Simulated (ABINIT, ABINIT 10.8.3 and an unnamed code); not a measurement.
**Do two plane-wave codes agree on SF6 (Im-3m)?**

Wanted: a cross-check of GW on SF6 (Im-3m) between programs and kinds of potentials.

Calculated with ABINIT 10.8.3 and the unnamed code; LDA and many-body steps on it, plane waves.

Most raw output is cut from this account.

## (1) Starting point

Symmetry: Im-3m, No. 229, cubic system. Conventional cell: a = 5.747 Å, b = 5.747 Å, c = 5.747 Å, α = 90.00°, β = 90.00°, γ = 90.00°. Nearest to S lie 6 F at 1.58 Å. F has 1 S at 1.58 Å nearest. Farther neighbours and most contacts between anions are not listed.

The cell and positions are those that the Materials Project relaxed with its own functionals (PBE, PBE+U or r2SCAN), kept fixed.

## (2) Empty states on the mesh, 2×2×2 mesh, 194 bands

This step: ABINIT 10.8.3; DFT, LDA, plane waves, norm-conserving pseudopotentials.

The sums over transitions need many empty states on a uniform mesh; this step solves for them.

Contents of run.abi:

```
acell 3*1.0 Angstrom
rprim 
  -2.873504736200 2.873504736200 2.873504736200
  2.873504736200 -2.873504736200 2.873504736200
  2.873504736200 2.873504736200 -2.873504736200
ntypat 2
znucl 16 9
natom 7
typat 1 2 2 2 2 2 2
xred 
  0.000000000000 0.000000000000 0.000000000000
  0.725627210000 0.725627210000 0.000000000000
  0.274372790000 0.274372790000 0.000000000000
  0.000000000000 0.274372790000 0.274372790000
  0.000000000000 0.725627210000 0.725627210000
  0.725627210000 0.000000000000 0.725627210000
  0.274372790000 0.000000000000 0.274372790000
pp_dirpath "pseudos"
pseudos "S.upf, F.upf"
ecut 36
ngkpt 2 2 2
nshiftk 1
shiftk 0 0 0
kptopt 1
chksymbreak 0
iscf -2
irdden 1
istwfk *1
nband 194
nbdbuf 16
tolwfr 1e-09
nstep 60
prtvol 0
indata_prefix "in"
outdata_prefix "out"
tmpdata_prefix "tmp"
```

On the command line:

```sh
> OMP_NUM_THREADS=1 mpirun -n 3 abinit run.abi > log
```

This step gave:

| Property | Result |
| --- | --- |
| gap | 6.132 eV |
| k of the valence top | 0, 0, 0 |
| k of the conduction bottom | 0, 0, 0 |
| least direct gap | 6.132 eV |
| k points computed | 3 |
| lowest point of the top converged band, above the valence top | 80.1982 eV |

On this mesh the gap is 6.132 eV.

The density comes from a self-consistent run that is not shown.

## (3) Screening, 2×2×2 mesh, 86 bands, screening to 114.3 eV

The RPA dielectric matrix is built and inverted for each q.

This step: RPA screening on LDA, plane waves, norm-conserving pseudopotentials.

run.abi, as its differences from that of step 2:

```diff
@@ -25,10 +25,11 @@
 chksymbreak 0
-iscf -2
-irdden 1
 istwfk *1
-nband 194
-nbdbuf 16
-tolwfr 1e-09
-nstep 60
-prtvol 0
+occopt 1
+irdwfk 1
+optdriver 3
+nband 86
+ecuteps 4.2
+inclvkb 2
+awtr 1
+symchi 1
 indata_prefix "in"
@@ -36 +37,2 @@
 tmpdata_prefix "tmp"
+fftgw 31
```

On the command line:

```sh
> OMP_NUM_THREADS=1 mpirun -n 4 abinit run.abi > log
```

This step gave:

```yaml
eps_infinity_with_local_fields_on_this_mesh_along_the_program_s_q_direction: 1.751
the_same_without_local_fields: 1.978
plasma_frequency: 26.41 eV
plane_waves_in_the_screening_matrix: 249
```

Local fields lower ε∞ by 11 %. On a Γ-centred mesh this coarse the value itself is usually too large, while a short band sum pulls it down.

## (4) ABINIT, norm-conserving, Godby-Needs plasmon pole

The self-energy is evaluated for the states that the input lists, and the levels follow from it, in one-shot runs by the linearised quasiparticle equation.

This step: G0W0 on LDA, plane waves, norm-conserving pseudopotentials.

run.abi, as its differences from that of step 3:

```diff
@@ -28,8 +28,15 @@
 irdwfk 1
-optdriver 3
+optdriver 4
 nband 86
+gwcalctyp 0
+ecutsigx 36
+symsigma 1
+nkptgw 1
+kptgw 
+  0.0000000000 0.0000000000 0.0000000000
+bdgw 
+  22 26
 ecuteps 4.2
-inclvkb 2
-awtr 1
-symchi 1
+irdscr 1
+ppmodel 1
 indata_prefix "in"
```

Numbers from this step:

```
G0W0 gap on the points computed              : 12.00 eV
starting gap on the mesh                     : 6.132 eV
k of the valence top                         : 0, 0, 0
k of the conduction bottom                   : 0, 0, 0
Z at the valence top                         : 0.839
Z at the conduction bottom                   : 0.877
least direct G0W0 gap on the computed points : 12.00 eV
```

The gap on the mesh goes from 6.13 eV to 12.00 eV, a correction of +5.87 eV.

## (5) Screening, 2×2×2 mesh, 86 bands, screening to 114.3 eV

This step: RPA screening on LDA, plane waves, norm-conserving pseudopotentials.

run.abi, as its differences from that of step 4:

```diff
@@ -28,15 +28,14 @@
 irdwfk 1
-optdriver 4
+optdriver 3
 nband 86
-gwcalctyp 0
-ecutsigx 36
-symsigma 1
-nkptgw 1
-kptgw 
-  0.0000000000 0.0000000000 0.0000000000
-bdgw 
-  22 26
 ecuteps 4.2
-irdscr 1
-ppmodel 1
+inclvkb 2
+awtr 1
+symchi 1
+gwcalctyp 2
+nfreqre 16
+freqremax 40 eV
+nfreqim 8
+spmeth 1
+nomegasf 120
 indata_prefix "in"
```

Numbers from this step:

| Property | Result |
| --- | --- |
| ε∞ with local fields, on this mesh, along the program's q direction | 1.751 |
| the same without local fields | 1.978 |
| plasma frequency | 26.41 eV |
| plane waves in the screening matrix | 249 |

## (6) ABINIT, norm-conserving, contour deformation

This step: G0W0 on LDA, plane waves, norm-conserving pseudopotentials.

run.abi, as its differences from that of step 5:

```diff
@@ -28,14 +28,14 @@
 irdwfk 1
-optdriver 3
+optdriver 4
 nband 86
+gwcalctyp 2
+ecutsigx 36
+symsigma 1
+nkptgw 1
+kptgw 
+  0.0000000000 0.0000000000 0.0000000000
+bdgw 
+  22 26
 ecuteps 4.2
-inclvkb 2
-awtr 1
-symchi 1
-gwcalctyp 2
-nfreqre 16
-freqremax 40 eV
-nfreqim 8
-spmeth 1
-nomegasf 120
+irdscr 1
 indata_prefix "in"
```

This step gave:

```
G0W0 gap on the points computed              : 11.97 eV
starting gap on the mesh                     : 6.132 eV
k of the valence top                         : 0, 0, 0
k of the conduction bottom                   : 0, 0, 0
Z at the valence top                         : 0.829
Z at the conduction bottom                   : 0.873
least direct G0W0 gap on the computed points : 11.97 eV
```

Against G0W0 in ABINIT (2×2×2 mesh, 86 bands, screening to 114.3 eV, Godby-Needs plasmon pole), the gap moves by −0.028 eV.

## (7) the unnamed code, norm-conserving, Godby-Needs plasmon pole

This step: unnamed code; G0W0 on LDA, plane waves, norm-conserving pseudopotentials.

Now the one-shot GW correction: screening in the RPA, then the self-energy of the levels asked for.

Contents of input.yaml:

```yaml
crystal:
  lattice:
    - [-2.8735047362, 2.8735047362, 2.8735047362]
    - [2.8735047362, -2.8735047362, 2.8735047362]
    - [2.8735047362, 2.8735047362, -2.8735047362]
  atoms:
    - { symbol: S, position: [0.0, 0.0, 0.0] }
    - { symbol: F, position: [0.72562721, 0.72562721, 0.0] }
    - { symbol: F, position: [0.27437279, 0.27437279, 0.0] }
    - { symbol: F, position: [0.0, 0.27437279, 0.27437279] }
    - { symbol: F, position: [0.0, 0.72562721, 0.72562721] }
    - { symbol: F, position: [0.72562721, 0.0, 0.72562721] }
    - { symbol: F, position: [0.27437279, 0.0, 0.27437279] }
kpoints:
  mp_grid: { grid: [2, 2, 2] }
hamiltonian:
  xc: lda
  pseudopotentials: { kind: nc, accuracy: standard }
scf:
  occupations: { method: fixed }
gw:
  n_empty_bands: 62
  ecut_chi: 114.29
  qp_bands: [v2, c2]
  qp_kpoints: [[0.0, 0.0, 0.0]]
  screening: { model: godby_needs }
  pair_densities: pseudo
  plasmon_pole_fit_frequency: 26.4077
basis:
  ecutwfc: 979.61
```

On the command line:

```sh
> dft run input.yaml --threads 4 --pin off --max-ram 7372MiB --backend cpu --events-out ev --progress --plain --runs-dir out
```

It took 3.1 s on 4 threads; peak memory 0.62 GiB.

This step gave:

```
G0W0 gap on the points computed : 12.20 eV
starting gap on the mesh        : 6.131 eV
Z at the valence top            : 0.8331
Z at the conduction bottom      : 0.8705
k of the valence top            : 0, 0, 0
k of the conduction bottom      : 0, 0, 0
gap by the linearised equation  : 12.26 eV
```

Against G0W0 in ABINIT (2×2×2 mesh, 86 bands, screening to 114.3 eV, Godby-Needs plasmon pole), the gap moves by +0.198 eV.

## (8) the unnamed code, PAW, contour deformation

This step: G0W0 on LDA, plane waves, PAW.

input.yaml, as its differences from that of step 7:

```diff
@@ -17,3 +17,2 @@
   xc: lda
-  pseudopotentials: { kind: nc, accuracy: standard }
 scf:
@@ -25,6 +24,2 @@
   qp_kpoints: [[0.0, 0.0, 0.0]]
-  screening: { model: godby_needs }
-  pair_densities: pseudo
-  plasmon_pole_fit_frequency: 26.4077
-basis:
-  ecutwfc: 979.61
+  screening: { model: contour_deformation }
```

Elapsed: 2 s, on 4 threads; peak memory 0.47 GiB.

Numbers from this step:

```
G0W0 gap on the points computed : 12.25 eV
starting gap on the mesh        : 6.165 eV
Z at the valence top            : 0.8209
Z at the conduction bottom      : 0.8667
k of the valence top            : 0, 0, 0
k of the conduction bottom      : 0, 0, 0
gap by the linearised equation  : 12.35 eV
```

Against G0W0 in ABINIT (2×2×2 mesh, 86 bands, screening to 114.3 eV, contour deformation), the gap moves by +0.277 eV.

## (9) the unnamed code, norm-conserving, contour deformation

This step: G0W0 on LDA, plane waves, norm-conserving pseudopotentials.

input.yaml, as its differences from that of step 8:

```diff
@@ -17,2 +17,3 @@
   xc: lda
+  pseudopotentials: { kind: nc, accuracy: standard }
 scf:
@@ -25 +26,4 @@
   screening: { model: contour_deformation }
+  pair_densities: pseudo
+basis:
+  ecutwfc: 979.61
```

The job ended after 3 s (4 threads; peak memory 0.61 GiB).

Numbers from this step:

| Property | Result |
| --- | --- |
| G0W0 gap on the points computed | 12.13 eV |
| starting gap on the mesh | 6.131 eV |
| k of the valence top | 0, 0, 0 |
| k of the conduction bottom | 0, 0, 0 |
| gap by the linearised equation | 12.24 eV |

Against G0W0 in ABINIT (2×2×2 mesh, 86 bands, screening to 114.3 eV, contour deformation), the gap moves by +0.162 eV.

## (10) Side by side

Times are wall times on the hardware named with each run, good to a factor of about two.

| run | mesh | bands | screening cutoff (eV) | DFT gap (eV) | gap on the mesh (eV) | direct (eV) | ε∞ used | time |
| --- | --- | --- | --- | --- | --- | --- | --- | --- |
| ABINIT, norm-conserving, Godby-Needs plasmon pole | 2×2×2 | 86 | 114.3 | 6.132 | 11.998 | 11.998 | 1.75 | - |
| ABINIT, norm-conserving, contour deformation | 2×2×2 | 86 | 114.3 | 6.132 | 11.970 | 11.970 | 1.75 | - |
| unnamed code, norm-conserving, Godby-Needs plasmon pole | 2×2×2 | 86 | 114.29 | 6.131 | 12.196 | - | 1.76 | 3.1 s |
| unnamed code, PAW, contour deformation | 2×2×2 | 86 | 114.29 | 6.165 | 12.247 | - | 1.76 | 2 s |
| unnamed code, norm-conserving, contour deformation | 2×2×2 | 86 | 114.29 | 6.131 | 12.132 | - | 1.76 | 3 s |

## (11) What came out

```json
{
  "ABINIT, norm-conserving, Godby-Needs plasmon pole": "11.998 eV",
  "ABINIT, norm-conserving, contour deformation": "11.970 eV",
  "unnamed code, norm-conserving, Godby-Needs plasmon pole": "12.196 eV",
  "unnamed code, PAW, contour deformation": "12.247 eV",
  "unnamed code, norm-conserving, contour deformation": "12.132 eV",
  "known limits": "not at the basis limit; coarse k mesh"
}
```

What this shows: unnamed code, norm-conserving, Godby-Needs plasmon pole lies +0.198 eV from ABINIT, norm-conserving, Godby-Needs plasmon pole; the starts differ by −0.0004 eV and the shifts by +0.199 eV. The unnamed code solves the quasiparticle equation for its root while ABINIT linearises it; linearised, the unnamed code gives 12.263 eV, +0.265 eV from ABINIT. The unnamed code, PAW, contour deformation lies +0.277 eV from ABINIT, norm-conserving, contour deformation; the starts differ by +0.033 eV and the shifts by +0.243 eV. The unnamed code solves the quasiparticle equation for its root while ABINIT linearises it; linearised, the unnamed code gives 12.354 eV, +0.385 eV from ABINIT. The unnamed code, norm-conserving, contour deformation lies +0.162 eV from ABINIT, norm-conserving, contour deformation; the starts differ by −0.0004 eV and the shifts by +0.162 eV. The unnamed code solves the quasiparticle equation for its root while ABINIT linearises it; linearised, the unnamed code gives 12.239 eV, +0.269 eV from ABINIT. Rows with PAW differ in potentials and in the treatment of core-valence exchange; only pairs with norm-conserving files and the same frequency model test the programs themselves. The unnamed code builds its density on the GW mesh itself and its time holds the whole chain; ABINIT read a density from a denser mesh. Bands and cutoff are finite, so the gap is not at the basis limit. The miss can reach some tenths of an eV and take either sign; the mesh is an error of its own. In the G0W0 runs levels were corrected at 1 k point alone, so a gap called «on the mesh» is the least over those, and an edge elsewhere would be missed. The 2×2×2 mesh is coarse for this cell (its supercell is 10 Å along the shortest edge). The RPA ε∞ on it, from the LDA start, is 1.76; such meshes misread the long-range screening, most where the gap is narrow.

[Paths, hosts, dates, memory and timing lines, banners, echoed tables and standing remarks are left out of the program output.]

[Logs are printed without paths, hosts, clocks, repeated set-up lines and the standing remarks that a program may print on its own settings, such as how far it seeks lower states.]

[Runs of the session that timed out or met a known fault of the program may be left out.]

[Hosts, paths, dates, database ids (printed as entryN), source tags and the programs' standing remarks are cut or masked in the printed files.]

[G0W0 gaps are taken among the corrected bands and points alone; a level outside them can change the order at an edge.]

[Where the unnamed code stands beside ABINIT at settings called matched, ABINIT's density can come from a denser mesh and the files from another edition; pairs whose starting gaps differed by over 0.03 eV were left out, so agreement reads better than it is.]
